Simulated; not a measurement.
## Optical spectrum of LiCl, level by level

How far do the settings move the optical read-outs of LiCl? The cell comes from an older database entry, whose edges can differ from later determinations, mostly by under a per cent.

Method: DFT, PBE, plane-wave PAW, default files, scalar-relativistic, independent-particle optical response without local fields.

The database entry behind the starting cell differs from later determinations by our own check (0.1 to 0.3 % short, probably kX units), so it need not match the best structure at ambient conditions.

## Step 1: Starting point

It takes space group Fm-3m (No. 225, cubic). Conventional cell: a = 5.130 Å, b = 5.130 Å, c = 5.130 Å, α = 90.00°, β = 90.00°, γ = 90.00°. Nearest to Cl lie 6 Li at 2.56 Å. Nearest to Li lie 6 Cl at 2.56 Å. Farther neighbours and most contacts between anions are not listed.

As a file:

```cif
data_structure
_symmetry_space_group_name_H-M 'Fm-3m'
_symmetry_Int_Tables_number 225
_cell_length_a 5.1295
_cell_length_b 5.1295
_cell_length_c 5.1295
_cell_angle_alpha 90.000
_cell_angle_beta 90.000
_cell_angle_gamma 90.000
_cell_volume 134.97
loop_
_atom_site_label
_atom_site_type_symbol
_atom_site_symmetry_multiplicity
_atom_site_Wyckoff_symbol
_atom_site_fract_x
_atom_site_fract_y
_atom_site_fract_z
_atom_site_occupancy
Cl1 Cl 4 b 0.50000 0.00000 0.00000 1
Li1 Li 4 a 0.00000 0.00000 0.00000 1
```

## Step 2: Spectrum

With the density converged, the vertical transitions are summed over the zone.

input.yaml reads:

```yaml
crystal:
  lattice:
    - [0.0, 2.56477, 2.56477]
    - [2.56477, 0.0, 2.56477]
    - [2.56477, 2.56477, 0.0]
  atoms:
    - { symbol: Cl, position: [0.5, 0.5, 0.5] }
    - { symbol: Li, position: [0.0, 0.0, 0.0] }
kpoints:
  mp_grid: { grid: [8, 8, 8] }
scf:
  occupations: { method: fixed }
hamiltonian:
  xc: pbe
  pseudopotentials: { kind: paw }
output:
  optics:
    e_range: [0, 22]
    de: 0.05
    sigma: 0.15
    nscf_kmesh: { grid: [12, 12, 12] }
    bands: { spectra_wanted_up_to: 22 }
```

Run with:

```console
> dft run input.yaml --threads 4 --pin off --max-ram 8192MiB --backend cpu --events-out ev --progress --plain --runs-dir out
```

Numbers of over 12 decimals in the logs are rounded to 6 here.

Log:

```text
[...]
Crystal: 2 atoms, lattice volume = 33.742 Å³
Basis set: ecut = 420 eV, 645 PW (Γ)
Bands: 9, of which v1, the nominal top of the filled ones, is band 5 counted from 1 (4 counted from 0)
[...]
Space group: Fm-3m (ITA 225), of the structure as read, at distance tolerance 3.2e-5 Å
k-points: 29 of 512
[...]
preconditioner: auto → none  [insulator: Δε(μ)=6.333 eV  Ē_g=14.122 eV  n_scr=8 (ndim 8)  ℏωp=18.1 eV  f_vac=0.000  ε∞_Penn≈2.6]
[...]
SCF 1 converged in 8 iterations: F = -1287.833437 eV  dr2 = 4.13e-13
[...]
SCF converged after 8 iterations
Free energy (F): -1287.833437 eV
[...]
Fermi energy:    1.704825 eV
[...]
(head of the table of spectra)
# eps_inf(xx yy zz) = 3.246713 3.246713 3.246713
# eps_inf_bands = all
# eps_inf_summed_bands(xx yy zz) = 3.235291 3.235291 3.235291
# eps_inf_completed(xx yy zz) = 3.246713 3.246713 3.246713
# k_sum = mesh_cells
# eps2_relative_error = 0.0004
# eps_inf_relative_error = 0.0037
# f_sum_n_eff(xx yy zz) = 7.364140 7.364140 7.364140 of n_electrons = 10.000000
# f_sum_n_eff_momentum_only(xx yy zz) = 9.295726 9.295726 9.295726
# n_bands = 23
# n_bands_set_by = photon_energy
# valid_up_to_ev = 31.891878
# evaluated_top_ev = 80.850000
# all_electron_strengths = true
# band_completion = completed
# lanczos_steps = 7
# wanted_up_to_ev = 22.000000
# change_inside_cells = 0.0002 (estimated)
```

Wall time 3.7 s (4 threads of Intel Xeon Platinum 8259CL at 2.50GHz (Skylake/Cascade Lake), shared host); peak memory 0.61 GiB.

Numbers from this step:

| Property | Result |
| --- | --- |
| electronic dielectric constant ε∞, mean over x, y and z (by symmetry where fewer were run) | 3.247 |
| absorption onset, first axis (α over 10⁴ cm⁻¹, or the direct gap if that lies higher) | 6.328 eV |
| main peak of Im epsilon, first axis | 9.916 eV |
| least direct gap on the mesh | 6.328 eV |
| bands summed | 23 |
| spectra valid up to | 31.89 eV |
| program's estimate of the k-sum error in Im epsilon | 0.04 % |
| electrons in the f-sum | 7.364 |

The Im ε, any direction has structure finer than the step of the table below, so its rows give means over 0.5 eV, whole bins alone (the curve runs from 0 to 22 eV). Peaks (eV: height): 9.05: 7.51, 9.90: 8.14.

The Im ε, any direction by photon energy; means over each step:

| photon energy (eV) | Im ε, any direction |
| --- | --- |
| 5.5 | 0 |
| 6.0 | 0.00511 |
| 6.5 | 0.319 |
| 7.0 | 1.60 |
| 7.5 | 4.22 |
| 8.0 | 4.17 |
| 8.5 | 4.65 |
| 9.0 | 6.69 |
| 9.5 | 4.78 |
| 10.0 | 7.72 |
| 10.5 | 6.99 |
| 11.0 | 5.33 |
| 11.5 | 4.89 |
| 12.0 | 4.16 |
| 12.5 | 2.61 |
| 13.0 | 2.12 |
| 13.5 | 1.23 |
| 14.0 | 0.950 |
| 14.5 | 0.760 |
| 15.0 | 0.703 |
| 15.5 | 0.737 |
| 16.0 | 0.715 |
| 16.5 | 0.747 |
| 17.0 | 0.787 |
| 17.5 | 0.739 |
| 18.0 | 0.649 |
| 18.5 | 0.556 |
| 19.0 | 0.634 |
| 19.5 | 0.771 |
| 20.0 | 0.612 |
| 20.5 | 0.634 |
| 21.0 | 0.314 |
| 21.5 | 0.175 |

## Step 3: Sum at the mesh points, 12×12×12

How good is the plain sum over mesh points?

Edit input.yaml of step 2 so:

```diff
@@ -21,2 +21,3 @@
     nscf_kmesh: { grid: [12, 12, 12] }
+    kdotp_interpolation: "off"
     bands: { spectra_wanted_up_to: 22 }
```

Log:

```text
[...]
Crystal: 2 atoms, lattice volume = 33.742 Å³
Basis set: ecut = 420 eV, 645 PW (Γ)
Bands: 9, of which v1, the nominal top of the filled ones, is band 5 counted from 1 (4 counted from 0)
[...]
k-points: 29 of 512
[...]
SCF 1 converged in 8 iterations: F = -1287.833437 eV  dr2 = 4.13e-13
[...]
SCF converged after 8 iterations
Free energy (F): -1287.833437 eV
[...]
Fermi energy:    1.704825 eV
[...]
(head of the table of spectra)
# eps_inf(xx yy zz) = 3.247074 3.247074 3.247074
# eps_inf_bands = all
# eps_inf_summed_bands(xx yy zz) = 3.235652 3.235652 3.235652
# eps_inf_completed(xx yy zz) = 3.247074 3.247074 3.247074
# k_sum = mesh_points (output.optics.kdotp_interpolation: off)
# eps_inf_relative_error = 0.0038
# f_sum_n_eff(xx yy zz) = 7.365314 7.365314 7.365314 of n_electrons = 10.000000
# f_sum_n_eff_momentum_only(xx yy zz) = 9.295108 9.295108 9.295108
# n_bands = 23
# n_bands_set_by = photon_energy
# valid_up_to_ev = 31.891878
# evaluated_top_ev = 80.700000
# all_electron_strengths = true
# band_completion = completed
# lanczos_steps = 7
# wanted_up_to_ev = 22.000000
```

Wall time 2.2 s (4 threads); peak memory 0.37 GiB; 6.7 s of CPU time.

This step gave:

- electrons in the f-sum: 7.365

The sum runs over mesh points 0.18 Å⁻¹ apart with no interpolation, so peaks are partly noise of the mesh and static values carry its error.

The Im ε has structure finer than the step of the table below, so its rows give means over 0.5 eV, whole bins alone (the curve runs from 0 to 22 eV). Peaks (eV: height): base run 9.05: 7.51, 9.90: 8.14; sum at the mesh points, 12×12×12 8.05: 5.73, 8.70: 6.97, 9.10: 7.39, 9.95: 8.49, 10.75: 7.90, 11.80: 5.55.

The runs together. Table of Im ε by photon energy; means over each step:

| photon energy (eV) | base run | sum at the mesh points, 12×12×12 |
| --- | --- | --- |
| 5.5 | 0 | 0 |
| 6.0 | 0.00511 | 0.00922 |
| 6.5 | 0.319 | 0.320 |
| 7.0 | 1.60 | 1.52 |
| 7.5 | 4.22 | 4.29 |
| 8.0 | 4.17 | 4.35 |
| 8.5 | 4.65 | 4.70 |
| 9.0 | 6.69 | 6.61 |
| 9.5 | 4.78 | 4.62 |
| 10.0 | 7.72 | 7.79 |
| 10.5 | 6.99 | 6.85 |
| 11.0 | 5.33 | 5.41 |
| 11.5 | 4.89 | 4.84 |
| 12.0 | 4.16 | 4.15 |
| 12.5 | 2.61 | 2.72 |
| 13.0 | 2.12 | 2.12 |
| 13.5 | 1.23 | 1.19 |
| 14.0 | 0.950 | 0.949 |
| 14.5 | 0.760 | 0.826 |
| 15.0 | 0.703 | 0.551 |
| 15.5 | 0.737 | 0.920 |
| 16.0 | 0.715 | 0.575 |
| 16.5 | 0.747 | 0.806 |
| 17.0 | 0.787 | 0.782 |
| 17.5 | 0.739 | 0.806 |
| 18.0 | 0.649 | 0.520 |
| 18.5 | 0.556 | 0.653 |
| 19.0 | 0.634 | 0.605 |
| 19.5 | 0.771 | 0.737 |
| 20.0 | 0.612 | 0.644 |
| 20.5 | 0.634 | 0.638 |
| 21.0 | 0.314 | 0.302 |
| 21.5 | 0.175 | 0.177 |

ε∞ stays at 3.25 and the least direct gap stays at 6.33 eV, in 58 % of the base run's time.

## Step 4: Norm-conserving files

Against step 2, at the same geometry, the potentials and the cutoff change.

Another family of potentials for the same physics.

This step: DFT, PBE, plane waves, norm-conserving files, scalar-relativistic, independent-particle optical response without local fields.

Edit input.yaml of step 3 so:

```diff
@@ -14,3 +14,3 @@
   xc: pbe
-  pseudopotentials: { kind: paw }
+  pseudopotentials: { kind: nc }
 output:
@@ -21,3 +21,2 @@
     nscf_kmesh: { grid: [12, 12, 12] }
-    kdotp_interpolation: "off"
     bands: { spectra_wanted_up_to: 22 }
```

The cutoff isn't typed and follows the default for these files.

Log:

```text
[...]
Crystal: 2 atoms, lattice volume = 33.742 Å³
Basis set: ecut = 1034.032677 eV, 2637 PW (Γ)
Bands: 9, of which v1, the nominal top of the filled ones, is band 5 counted from 1 (4 counted from 0)
[...]
k-points: 29 of 512
[...]
SCF 1 converged in 6 iterations: F = -646.755895 eV  dr2 = 1.30e-8
[...]
SCF converged after 6 iterations
Free energy (F): -646.755895 eV
[...]
Fermi energy:    1.662638 eV
[...]
(head of the table of spectra)
# eps_inf(xx yy zz) = 3.255762 3.255762 3.255762
# eps_inf_bands = all
# eps_inf_summed_bands(xx yy zz) = 3.246592 3.246592 3.246592
# eps_inf_completed(xx yy zz) = 3.255762 3.255762 3.255762
# k_sum = mesh_cells
# eps2_relative_error = 0.0005
# eps_inf_relative_error = 0.0037
# f_sum_n_eff(xx yy zz) = 7.501298 7.501298 7.501298 of n_electrons = 10.000000
# f_sum_n_eff_momentum_only(xx yy zz) = 9.621418 9.621418 9.621418
# n_bands = 24
# n_bands_set_by = photon_energy
# valid_up_to_ev = 33.263994
# evaluated_top_ev = 82.500000
# band_completion = completed
# lanczos_steps = 9
# wanted_up_to_ev = 22.000000
# change_inside_cells = 0.0001 (estimated)
```

It took 5.9 s on 4 threads; peak memory 0.72 GiB; 22 s of CPU time.

Numbers from this step:

| Quantity | Value |
| --- | --- |
| electronic dielectric constant ε∞, mean over x, y and z (by symmetry where fewer were run) | 3.256 |
| main peak of Im epsilon, first axis | 9.920 eV |
| bands summed | 24 |
| spectra valid up to | 33.26 eV |
| program's estimate of the k-sum error in Im epsilon | 0.05 % |
| electrons in the f-sum | 7.501 |

The Im ε has structure finer than the step of the table below, so its rows give means over 0.5 eV, whole bins alone (the curve runs from 0 to 22 eV). Peaks (eV: height): base run 9.05: 7.51, 9.90: 8.14; norm-conserving files 9.05: 7.51, 9.90: 8.18.

The runs together. Im ε against photon energy; means over each step:

| photon energy (eV) | base run | norm-conserving files |
| --- | --- | --- |
| 5.5 | 0 | 0 |
| 6.0 | 0.00511 | 0.00510 |
| 6.5 | 0.319 | 0.318 |
| 7.0 | 1.60 | 1.58 |
| 7.5 | 4.22 | 4.21 |
| 8.0 | 4.17 | 4.15 |
| 8.5 | 4.65 | 4.63 |
| 9.0 | 6.69 | 6.68 |
| 9.5 | 4.78 | 4.77 |
| 10.0 | 7.72 | 7.76 |
| 10.5 | 6.99 | 7.05 |
| 11.0 | 5.33 | 5.39 |
| 11.5 | 4.89 | 4.92 |
| 12.0 | 4.16 | 4.21 |
| 12.5 | 2.61 | 2.64 |
| 13.0 | 2.12 | 2.14 |
| 13.5 | 1.23 | 1.24 |
| 14.0 | 0.950 | 0.962 |
| 14.5 | 0.760 | 0.771 |
| 15.0 | 0.703 | 0.715 |
| 15.5 | 0.737 | 0.750 |
| 16.0 | 0.715 | 0.730 |
| 16.5 | 0.747 | 0.761 |
| 17.0 | 0.787 | 0.806 |
| 17.5 | 0.739 | 0.759 |
| 18.0 | 0.649 | 0.668 |
| 18.5 | 0.556 | 0.573 |
| 19.0 | 0.634 | 0.652 |
| 19.5 | 0.771 | 0.800 |
| 20.0 | 0.612 | 0.632 |
| 20.5 | 0.634 | 0.657 |
| 21.0 | 0.314 | 0.327 |
| 21.5 | 0.175 | 0.183 |

ε∞ goes from 3.25 to 3.26, the least direct gap stays at 6.33 eV, the onset stays at 6.33 eV and the main peak stays at 9.92 eV, at 1.6 times the base run's time.

## Step 5: Cost and result

Times are for 4 threads of Intel Xeon Platinum 8259CL at 2.50GHz (Skylake/Cascade Lake), shared host. The runs compared:

| no. | run | electronic dielectric constant ε∞, mean over x, y and z (by symmetry where fewer were run) | least direct gap on the mesh (eV) | time | memory (GiB) |
| --- | --- | --- | --- | --- | --- |
| 1 | spectrum | 3.247 | 6.328 | 3.7 s | 0.61 |
| 2 | sum at the mesh points, 12×12×12 (k not converged) | 3.247 | 6.328 | 2.2 s | 0.37 |
| 3 | norm-conserving files | 3.256 | 6.328 | 5.9 s | 0.72 |

## Step 6: Outcome

```json
{
  "electronic dielectric constant ε∞, mean over x, y and z (by symmetry where fewer were run) (independent particles)": "3.25",
  "absorption onset, first axis (α over 10⁴ cm⁻¹, or the direct gap if that lies higher)": "6.33 eV",
  "main peak of Im epsilon, first axis": "9.92 eV"
}
```

What this shows: ε∞ changes by under 1 % in “norm-conserving files” and “sum at the mesh points, 12×12×12”. Absorption passes 10⁴ cm⁻¹ from the direct gap on, 6.33 eV, in the ultraviolet, so the visible is passed. Excitons and phonon-assisted transitions are missing, and so are local fields; PBE gaps are as a rule too small, which pulls the onset down and ε∞ up. In the base run ε includes the program's bounded estimate of what the bands above those summed add.

[Logs are printed without paths, hosts, clocks, repeated set-up lines and the standing remarks that a program may print on its own settings, such as how far it seeks lower states.]

[Hosts, paths, dates, database ids (printed as entryN), source tags and the programs' standing remarks are cut or masked in the printed files.]
